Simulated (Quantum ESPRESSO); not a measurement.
# Monolayer ZrS3: surface electronic structure

How far below the vacuum do the levels of monolayer ZrS3 lie, and where along the normal do they sit?

Method: DFT, PBEsol, plane waves, ultrasoft GBRV pseudopotentials, scalar-relativistic, in Quantum ESPRESSO 7.5.

## 1. Starting point

Symmetry: P2_1/m, No. 11, monoclinic system. Conventional cell: a = 5.178 Å, b = 3.652 Å, c = 9.198 Å, α = 90.00°, β = 97.42°, γ = 90.00°. Zr has 8 S at 2.61 to 2.74 Å nearest. S has 1 S at 2.06 Å and 2 Zr at 2.62 Å nearest. S has 4 Zr at 2.61 to 2.74 Å nearest. Nearest to S lie 1 S at 2.06 Å and 2 Zr at 2.62 Å. Farther neighbours and most contacts between anions are not listed.

## 2. The crystal that the slab is cut from

The crystal itself, as given and without relaxation, is the reference for what the surface changes.

File scf.in:

```
&control
  calculation = 'scf'
  prefix = 'pes'
  outdir = './tmp'
  pseudo_dir = './pp'
  tprnfor = .true.
  tstress = .true.
/
&system
  ibrav = 0
  nat = 8
  ntyp = 2
  ecutwfc = 40.0
  ecutrho = 200.0
  occupations = 'smearing'
  nbnd = 34
  smearing = 'fd'
  degauss = 0.00147
/
&electrons
  conv_thr = 8e-09
  mixing_beta = 0.5
  electron_maxstep = 120
/
ATOMIC_SPECIES
Zr 91.2240 zr_pbesol_v1.uspp.F.UPF
S 32.0600 s_pbesol_v1.4.uspp.F.UPF
CELL_PARAMETERS angstrom
 5.178484273 0.000000000 0.000000000
 0.000000000 3.651624660 0.000000000
 -1.188217659 0.000000000 9.120816197
ATOMIC_POSITIONS crystal
Zr 0.715241550 0.250000000 0.348213270
Zr 0.284758450 0.750000000 0.651786730
S 0.476615660 0.750000000 0.176187380
S 0.523384340 0.250000000 0.823812620
S 0.762136420 0.750000000 0.552793750
S 0.237863580 0.250000000 0.447206250
S 0.125735620 0.250000000 0.824094410
S 0.874264380 0.750000000 0.175905590
K_POINTS automatic
6 6 4 0 0 0
```

Command:

```console
> OMP_NUM_THREADS=1 mpirun -n 8 pw.x -nk 8 -in scf.in > scf.out
```

The log of the run:

```text
Program PWSCF v.7.5 starts

     This program is part of the open-source Quantum ESPRESSO suite
     for quantum simulation of materials; please cite
         "P. Giannozzi et al., J. Phys.:Condens. Matter 21 395502 (2009);
         "P. Giannozzi et al., J. Phys.:Condens. Matter 29 465901 (2017);
         "P. Giannozzi et al., J. Chem. Phys. 152 154105 (2020);
          URL
     in publications or presentations arising from this work. More details at

     Parallel version (MPI & OpenMP), running on       8 processor cores
     Number of MPI processes:                 8
     Threads/MPI process:                     1

     MPI processes distributed on     1 nodes
     184514 MiB available memory on the printing compute node when the environment starts

     Current dimensions of program PWSCF are:
     Max number of different atomic species (ntypx) = 10
     Max number of k-points (npk) =  40000
     Max angular momentum in pseudopotentials (lmaxx) =  4
     Message from routine setup:
     using ibrav=0 with symmetry is DISCOURAGED, use correct ibrav instead

     K-points division:     npool     =       8
     Subspace diagonalization in iterative solution of the eigenvalue problem:
     a serial algorithm will be used

     G-vector sticks info
     --------------------
     sticks:   dense  smooth     PW     G-vecs:    dense   smooth      PW
     Sum        1067     857    259                55511    39753    6537

     Using Slab Decomposition

     bravais-lattice index     =            0
     lattice parameter (alat)  =       9.7859  a.u.
     unit-cell volume          =    1163.9092 (a.u.)^3
     number of atoms/cell      =            8
     number of atomic types    =            2
     number of electrons       =        60.00
     number of Kohn-Sham states=           34
     kinetic-energy cutoff     =      40.0000  Ry
     charge density cutoff     =     200.0000  Ry
     scf convergence threshold =      8.0E-09
     mixing beta               =       0.5000
     number of iterations used =            8  plain     mixing
     Exchange-correlation= SLA  PW   PSX  PSC
                           (   1   4  10   8   0   0   0)

     celldm(1)=   9.785917  celldm(2)=   0.000000  celldm(3)=   0.000000
     celldm(4)=   0.000000  celldm(5)=   0.000000  celldm(6)=   0.000000

     crystal axes: (cart. coord. in units of alat)
               a(1) = (   1.000000   0.000000   0.000000 )
               a(2) = (   0.000000   0.705153   0.000000 )
               a(3) = (  -0.229453   0.000000   1.761291 )

     reciprocal axes: (cart. coord. in units 2 pi/alat)
               b(1) = (  1.000000 -0.000000  0.130275 )
               b(2) = (  0.000000  1.418132 -0.000000 )
               b(3) = (  0.000000  0.000000  0.567765 )

     PseudoPot. # 1 for Zr read from file:
     ./pp/zr_pbesol_v1.uspp.F.UPF
     Pseudo is Ultrasoft + core correction, Zval = 12.0
     Generated by new atomic code, or converted to UPF format
     Using radial grid of  887 points,  6 beta functions with:
                l(1) =   0
                l(2) =   0
                l(3) =   1
                l(4) =   1
                l(5) =   2
                l(6) =   2
     Q(r) pseudized with  6 coefficients,  rinner =    1.200   1.200   1.200
                                                       1.200   1.200

     PseudoPot. # 2 for S  read from file:
     ./pp/s_pbesol_v1.4.uspp.F.UPF
     Pseudo is Ultrasoft + core correction, Zval =  6.0
     Generated by new atomic code, or converted to UPF format
     Using radial grid of  907 points,  6 beta functions with:
                l(1) =   0
                l(2) =   0
                l(3) =   1
                l(4) =   1
                l(5) =   2
                l(6) =   2
     Q(r) pseudized with  8 coefficients,  rinner =    1.300   1.300   1.300
                                                       1.300   1.300

     atomic species   valence    mass     pseudopotential
     Zr               12.00    91.22400     Zr( 1.00)
     S                 6.00    32.06000     S ( 1.00)

      4 Sym. Ops., with inversion, found ( 2 have fractional translation)

   Cartesian axes

     site n.     atom                  positions (alat units)
         1        Zr     tau(   1) = (   0.6353430   0.1762883   0.6133048  )
         2        Zr     tau(   2) = (   0.1352042   0.5288649   1.1479859  )
         3        S      tau(   3) = (   0.4361890   0.5288649   0.3103172  )
         4        S      tau(   4) = (   0.3343582   0.1762883   1.4509735  )
         5        S      tau(   5) = (   0.6352964   0.5288649   0.9736305  )
         6        S      tau(   6) = (   0.1352509   0.1762883   0.7876602  )
         7        S      tau(   7) = (  -0.0633551   0.1762883   1.4514698  )
         8        S      tau(   8) = (   0.8339024   0.5288649   0.3098209  )

     number of k points=    56  Fermi-Dirac smearing, width (Ry)=  0.0015
                       cart. coord. in units 2pi/alat
        k(    1) = (   0.0000000   0.0000000   0.0000000), wk =   0.0138889
        k(    2) = (   0.0000000   0.0000000   0.1419414), wk =   0.0277778
        k(    3) = (   0.0000000   0.0000000  -0.2838827), wk =   0.0138889
        k(    4) = (   0.0000000   0.2363553   0.0000000), wk =   0.0277778
        k(    5) = (   0.0000000   0.2363553   0.1419414), wk =   0.0555556
        k(    6) = (   0.0000000   0.2363553  -0.2838827), wk =   0.0277778
        k(    7) = (   0.0000000   0.4727105   0.0000000), wk =   0.0277778
        k(    8) = (   0.0000000   0.4727105   0.1419414), wk =   0.0555556
        k(    9) = (   0.0000000   0.4727105  -0.2838827), wk =   0.0277778
        k(   10) = (   0.0000000  -0.7090658   0.0000000), wk =   0.0138889
        k(   11) = (   0.0000000  -0.7090658   0.1419414), wk =   0.0277778
        k(   12) = (   0.0000000  -0.7090658  -0.2838827), wk =   0.0138889
        k(   13) = (   0.1666667   0.0000000   0.0217126), wk =   0.0277778
        k(   14) = (   0.1666667   0.0000000   0.1636539), wk =   0.0277778
        k(   15) = (   0.1666667   0.0000000  -0.2621702), wk =   0.0277778
        k(   16) = (   0.1666667   0.0000000  -0.1202288), wk =   0.0277778
[...]
k(   49) = (  -0.5000000   0.2363553   0.0768037), wk =   0.0555556
        k(   50) = (  -0.5000000   0.2363553  -0.3490204), wk =   0.0277778
        k(   51) = (  -0.5000000   0.4727105  -0.0651377), wk =   0.0277778
        k(   52) = (  -0.5000000   0.4727105   0.0768037), wk =   0.0555556
        k(   53) = (  -0.5000000   0.4727105  -0.3490204), wk =   0.0277778
[...]
2.6344   2.6484   2.8979   3.2409   3.5588   4.4440   4.5703   5.8478
     5.9456   5.9871   6.1822   6.4783   6.5271   6.5334   8.7702   9.0992
    10.3889  10.6459

          k = 0.0000 0.2364 0.1419 (  4959 PWs)   bands (ev):

[...]
10.3563  10.6227

          k = 0.0000 0.2364-0.2839 (  4960 PWs)   bands (ev):

[...]
10.3465  10.6584

          k = 0.0000 0.4727 0.0000 (  4988 PWs)   bands (ev):

[...]
10.4383  10.5767

          k = 0.0000 0.4727 0.1419 (  4984 PWs)   bands (ev):

[...]
10.3997  10.6147

          k = 0.0000 0.4727-0.2839 (  4982 PWs)   bands (ev):

[...]
10.3677  10.6670

          k = 0.0000-0.7091 0.0000 (  5006 PWs)   bands (ev):

[...]
10.3653  10.3653

          k = 0.0000-0.7091 0.1419 (  4988 PWs)   bands (ev):

[...]
10.3715  10.3715

          k = 0.0000-0.7091-0.2839 (  4972 PWs)   bands (ev):

[...]
10.3777  10.3777

          k = 0.1667 0.0000 0.0217 (  4943 PWs)   bands (ev):

[...]
9.8453  10.2511

          k = 0.1667 0.0000 0.1637 (  4940 PWs)   bands (ev):

[...]
9.8354  10.2121

          k = 0.1667 0.0000-0.2622 (  4944 PWs)   bands (ev):

[...]
k = 0.1667 0.0000-0.1202 (  4943 PWs)   bands (ev):

[...]
k = 0.1667 0.2364 0.0217 (  4962 PWs)   bands (ev):

[...]
k = 0.1667 0.2364 0.1637 (  4953 PWs)   bands (ev):

[...]
k = 0.1667 0.2364-0.2622 (  4964 PWs)   bands (ev):

[...]
k = 0.1667 0.2364-0.1202 (  4966 PWs)   bands (ev):

[...]
k = 0.1667 0.4727 0.0217 (  4975 PWs)   bands (ev):

[...]
k = 0.1667 0.4727 0.1637 (  4978 PWs)   bands (ev):

[...]
k = 0.1667 0.4727-0.2622 (  4982 PWs)   bands (ev):

[...]
k = 0.1667 0.4727-0.1202 (  4980 PWs)   bands (ev):

[...]
k = 0.1667-0.7091 0.0217 (  5004 PWs)   bands (ev):

[...]
k = 0.1667-0.7091 0.1637 (  4972 PWs)   bands (ev):

[...]
k = 0.1667-0.7091-0.2622 (  4972 PWs)   bands (ev):

[...]
k = 0.1667-0.7091-0.1202 (  4986 PWs)   bands (ev):

[...]
k = 0.3333 0.0000 0.0434 (  4967 PWs)   bands (ev):

[...]
k = 0.3333 0.0000 0.1854 (  4986 PWs)   bands (ev):

[...]
k = 0.3333 0.0000-0.2405 (  4969 PWs)   bands (ev):

[...]
k = 0.3333 0.0000-0.0985 (  4967 PWs)   bands (ev):

[...]
k = 0.3333 0.2364 0.0434 (  4969 PWs)   bands (ev):

[...]
k = 0.3333 0.2364 0.1854 (  4979 PWs)   bands (ev):

[...]
k = 0.3333 0.2364-0.2405 (  4971 PWs)   bands (ev):

[...]
k = 0.3333 0.2364-0.0985 (  4971 PWs)   bands (ev):

[...]
k = 0.3333 0.4727 0.0434 (  4985 PWs)   bands (ev):

[...]
k = 0.3333 0.4727 0.1854 (  4981 PWs)   bands (ev):

[...]
k = 0.3333 0.4727-0.2405 (  4967 PWs)   bands (ev):

[...]
k = 0.3333 0.4727-0.0985 (  4974 PWs)   bands (ev):

[...]
k = 0.3333-0.7091 0.0434 (  4996 PWs)   bands (ev):

[...]
k = 0.3333-0.7091 0.1854 (  4982 PWs)   bands (ev):

[...]
k = 0.3333-0.7091-0.2405 (  4978 PWs)   bands (ev):

[...]
k = 0.3333-0.7091-0.0985 (  4998 PWs)   bands (ev):

[...]
k =-0.5000 0.0000-0.0651 (  4984 PWs)   bands (ev):

[...]
k =-0.5000 0.0000 0.0768 (  4960 PWs)   bands (ev):

[...]
k =-0.5000 0.0000-0.3490 (  4978 PWs)   bands (ev):

[...]
k =-0.5000 0.2364-0.0651 (  4978 PWs)   bands (ev):

[...]
k =-0.5000 0.2364 0.0768 (  4976 PWs)   bands (ev):

[...]
9.1239   9.1530

          k =-0.5000 0.2364-0.3490 (  4958 PWs)   bands (ev):

[...]
9.1441   9.2027

          k =-0.5000 0.4727-0.0651 (  4988 PWs)   bands (ev):

[...]
9.9531   9.9736

          k =-0.5000 0.4727 0.0768 (  4991 PWs)   bands (ev):

[...]
9.8881   9.9454

          k =-0.5000 0.4727-0.3490 (  4976 PWs)   bands (ev):

[...]
9.8678   9.8802

          k =-0.5000-0.7091-0.0651 (  4980 PWs)   bands (ev):

[...]
10.1328  10.1328

          k =-0.5000-0.7091 0.0768 (  4970 PWs)   bands (ev):

   -41.5578 -41.5578 -19.8345 -19.8345 -19.7006 -19.7006 -19.5111 -19.5111
    -7.4486  -7.4486  -4.4185  -4.4185  -3.5165  -3.5165   2.0121   2.0121
     3.1716   3.1716   3.6740   3.6740   3.8451   3.8451   4.1375   4.1375
     5.1462   5.1462   5.4776   5.4776   6.0434   6.0434   8.8821   8.8821
    10.1657  10.3832

          k =-0.5000-0.7091-0.3490 (  4968 PWs)   bands (ev):

   -41.5578 -41.5578 -19.8345 -19.8345 -19.7006 -19.7006 -19.5111 -19.5111
    -7.4487  -7.4487  -4.4184  -4.4184  -3.5160  -3.5160   1.9737   1.9737
     3.2444   3.2444   3.7049   3.7049   3.8654   3.8654   4.0783   4.0783
     5.1228   5.1228   5.4954   5.4954   5.9944   5.9944   8.8871   8.8871
    10.2022  10.2025

     the Fermi energy is     7.5772 ev

!    total energy              =    -343.08220453 Ry
     estimated scf accuracy    <          3.8E-09 Ry
     smearing contrib. (-TS)   =      -0.00000000 Ry
     internal energy E=F+TS    =    -343.08220453 Ry

     The total energy is F=E-TS. E is the sum of the following terms:
     one-electron contribution =    -120.06734123 Ry
     hartree contribution      =      82.82981244 Ry
     xc contribution           =     -85.53094429 Ry
     ewald contribution        =    -220.31373145 Ry

     convergence has been achieved in  13 iterations

     negative rho (up, down):  1.303E-01 0.000E+00

     Forces acting on atoms (cartesian axes, Ry/au):

     atom    1 type  1   force =     0.00010575    0.00000000    0.00187466
     atom    2 type  1   force =    -0.00010575    0.00000000   -0.00187466
     atom    3 type  2   force =    -0.00923479    0.00000000    0.00701044
     atom    4 type  2   force =     0.00923479    0.00000000   -0.00701044
     atom    5 type  2   force =     0.00006456    0.00000000   -0.00016671
     atom    6 type  2   force =    -0.00006456    0.00000000    0.00016671
     atom    7 type  2   force =    -0.00924093    0.00000000   -0.00751127
     atom    8 type  2   force =     0.00924093    0.00000000    0.00751127

     Total force =     0.023656     Total SCF correction =     0.000184

     Computing stress (Cartesian axis) and pressure

     negative rho (up, down):  1.303E-01 0.000E+00
          total   stress  (Ry/bohr**3)                   (kbar)     P=      -24.46
  -0.00012638   0.00000000   0.00000175          -18.59        0.00        0.26
   0.00000000  -0.00021139   0.00000000            0.00      -31.10        0.00
   0.00000175   0.00000000  -0.00016096            0.26        0.00      -23.68

     XML data file, charge density, pseudopotentials, collected wavefunctions

     Called by init_run:

     Called by electrons:

     Called by c_bands:

     Called by *egterg:

     Called by h_psi:
                                        0.00s GPU  (     563 calls)

     General routines

     Parallel routines

=------------------------------------------------------------------------------=
   JOB DONE.
=------------------------------------------------------------------------------=
```

Run time: 37 s. Hardware: 8 MPI ranks of Arm Neoverse V2, shared host; 4.9 min of CPU time.

A gap read on the k-mesh alone can miss the band edges.

Numbers from this step:

```yaml
free_energy: -4667.8712 eV
fermi_energy: 7.577 eV
pressure: -2.446 GPa
gap_on_the_k_mesh: 1.055 eV
```

At this level the gap is 1.05 eV on the k-mesh of the self-consistent run, which can miss the band edges.

(Part 1 of 5 ends here.)

[Logs are printed without paths, hosts, clocks, repeated set-up lines and the standing remarks that a program may print on its own settings, such as how far it seeks lower states.]

[Hosts, paths, dates, database ids (printed as entryN), source tags and the programs' standing remarks are cut or masked in the printed files.]

[Maps of the electrostatic potential energy from the unnamed code leave out the sawtooth potential of an applied field or a dipole correction, so their vacuum need not be flat; work functions include it.]
